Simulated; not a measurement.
# Bilayer InSe in a field along the normal: induced dipole (PBEsol)

A gate puts a field across bilayer InSe. How large is the induced dipole, and what happens to the gap?

All values are computed: unnamed code, PBEsol, plane waves, no spin–orbit coupling; sawtooth field with a dipole correction, atoms held at their zero-field places, cell area 13.86 Å². The field is the one in the vacuum. Energy changes count from the zero-field run.

| field (V/Å) | dipole (e·Å) | energy change (meV) | gap on the path (eV) |
| --- | --- | --- | --- |
| 0.05 | 0.056 | -1.4 | 0.95 |
| 0.1 | 0.111 | -5.6 | 0.94 |
| 0.2 | 0.222 | -22.2 | 0.93 |
| 0.3 | ? | ? | ? |
| 0.4 | 0.444 | -88.8 | 0.89 |

**Fit.** A least-squares line through the shown values, as rounded, is dipole = 0.000 + 1.11 × field (V/Å); it misses them by 0.000 e·Å at most. The fit misses the rows by 0.000 e·Å on average, and their plain mean by 0.125 e·Å, so the fit does better. The slope is the electronic polarisability of the cell, α = 1.11 e·Å²/V. It also sets the energy, −αF²/2 for a sheet without a dipole of its own: -88.8 meV at 0.4 V/Å. From the weakest to the strongest field the gap on the path changes by -0.06 eV, since the field shifts the levels of one sheet against the other.

**The withheld row.** The prediction is 0.000 + 1.11 × (0.3) = 0.333 e·Å. The run gave dipole 0.333 e·Å, energy change -49.9 meV, gap on the path 0.91 eV. The miss in dipole is +0.000 e·Å, within the scatter of the fitted rows. The mean of the shown rows would have missed by +0.125 e·Å.

Ions don't move, so the lattice part of the screening is missing; semilocal functionals overestimate polarisabilities somewhat.

Wall times in the study that this comes from, which may hold more runs than are used here (InSe, 8 atoms, k-mesh 6×6×1, cutoff 420 eV), all on 4 threads of Arm Neoverse V1, shared host:

| run | level | runs | wall time |
| --- | --- | --- | --- |
| relaxation of atoms | PBEsol+D3(BJ) | 1 | 31 s |
| SCF, states at listed k-points and DOS | PBEsol | 1 | 54 s |
| SCF and bands | PBEsol | 5 | 52 to 56 s each |
